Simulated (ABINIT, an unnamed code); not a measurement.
System: KF (Carobbiite), space group Fm-3m.

```xyz
2
Lattice="-2.5800 0.0000 2.5800 0.0000 2.5800 2.5800 -2.5800 2.5800 0.0000" Properties=species:S:1:pos:R:3 pbc="T T T"
K     0.0000    0.0000    0.0000
F    -2.5800    2.5800    2.5800
```

Computed with the unnamed code: DFT LDA, scalar-relativistic, plane waves, PseudoDojo norm-conserving pseudopotentials. Settings: cutoff 925.187 eV, 8×8×8 k-mesh, fixed occupations.

**Question.** Give the Born charge (rows field, columns displacement) at this level of theory.

Neutrality makes the Born charges add up to zero. The most electronegative element, F, alone carries negative charge. Mean Born charge (rows field, columns displacement): K1 1.15, F2 -1.15 e.

Born charge (rows field, columns displacement) (e), principal values of the symmetric part by kind of site:

| atom | atoms with these values | low | middle | high | mean |
| --- | --- | --- | --- | --- | --- |
| K1 | 1 | 1.15 | 1.15 | 1.15 | 1.15 |
| F2 | 1 | -1.15 | -1.15 | -1.15 | -1.15 |

In full for K1:

```
1.15 0.00 0.00
0.00 1.15 0.00
0.00 0.00 1.15
```

Run time: 1.8 min on 2 threads of Arm Neoverse V2, shared host (unnamed code, DFPT phonons and Raman tensors, LDA, KF, 2 atoms, k-mesh 8×8×8, cutoff 925.2 eV).

[Host names and launcher messages were left out of these logs when they were recorded.]

[Logs are printed without paths, hosts, clocks, repeated set-up lines and the standing remarks that a program may print on its own settings, such as how far it seeks lower states.]

[Hosts, paths, dates, database ids (printed as entryN), source tags and the programs' standing remarks are cut or masked in the printed files.]
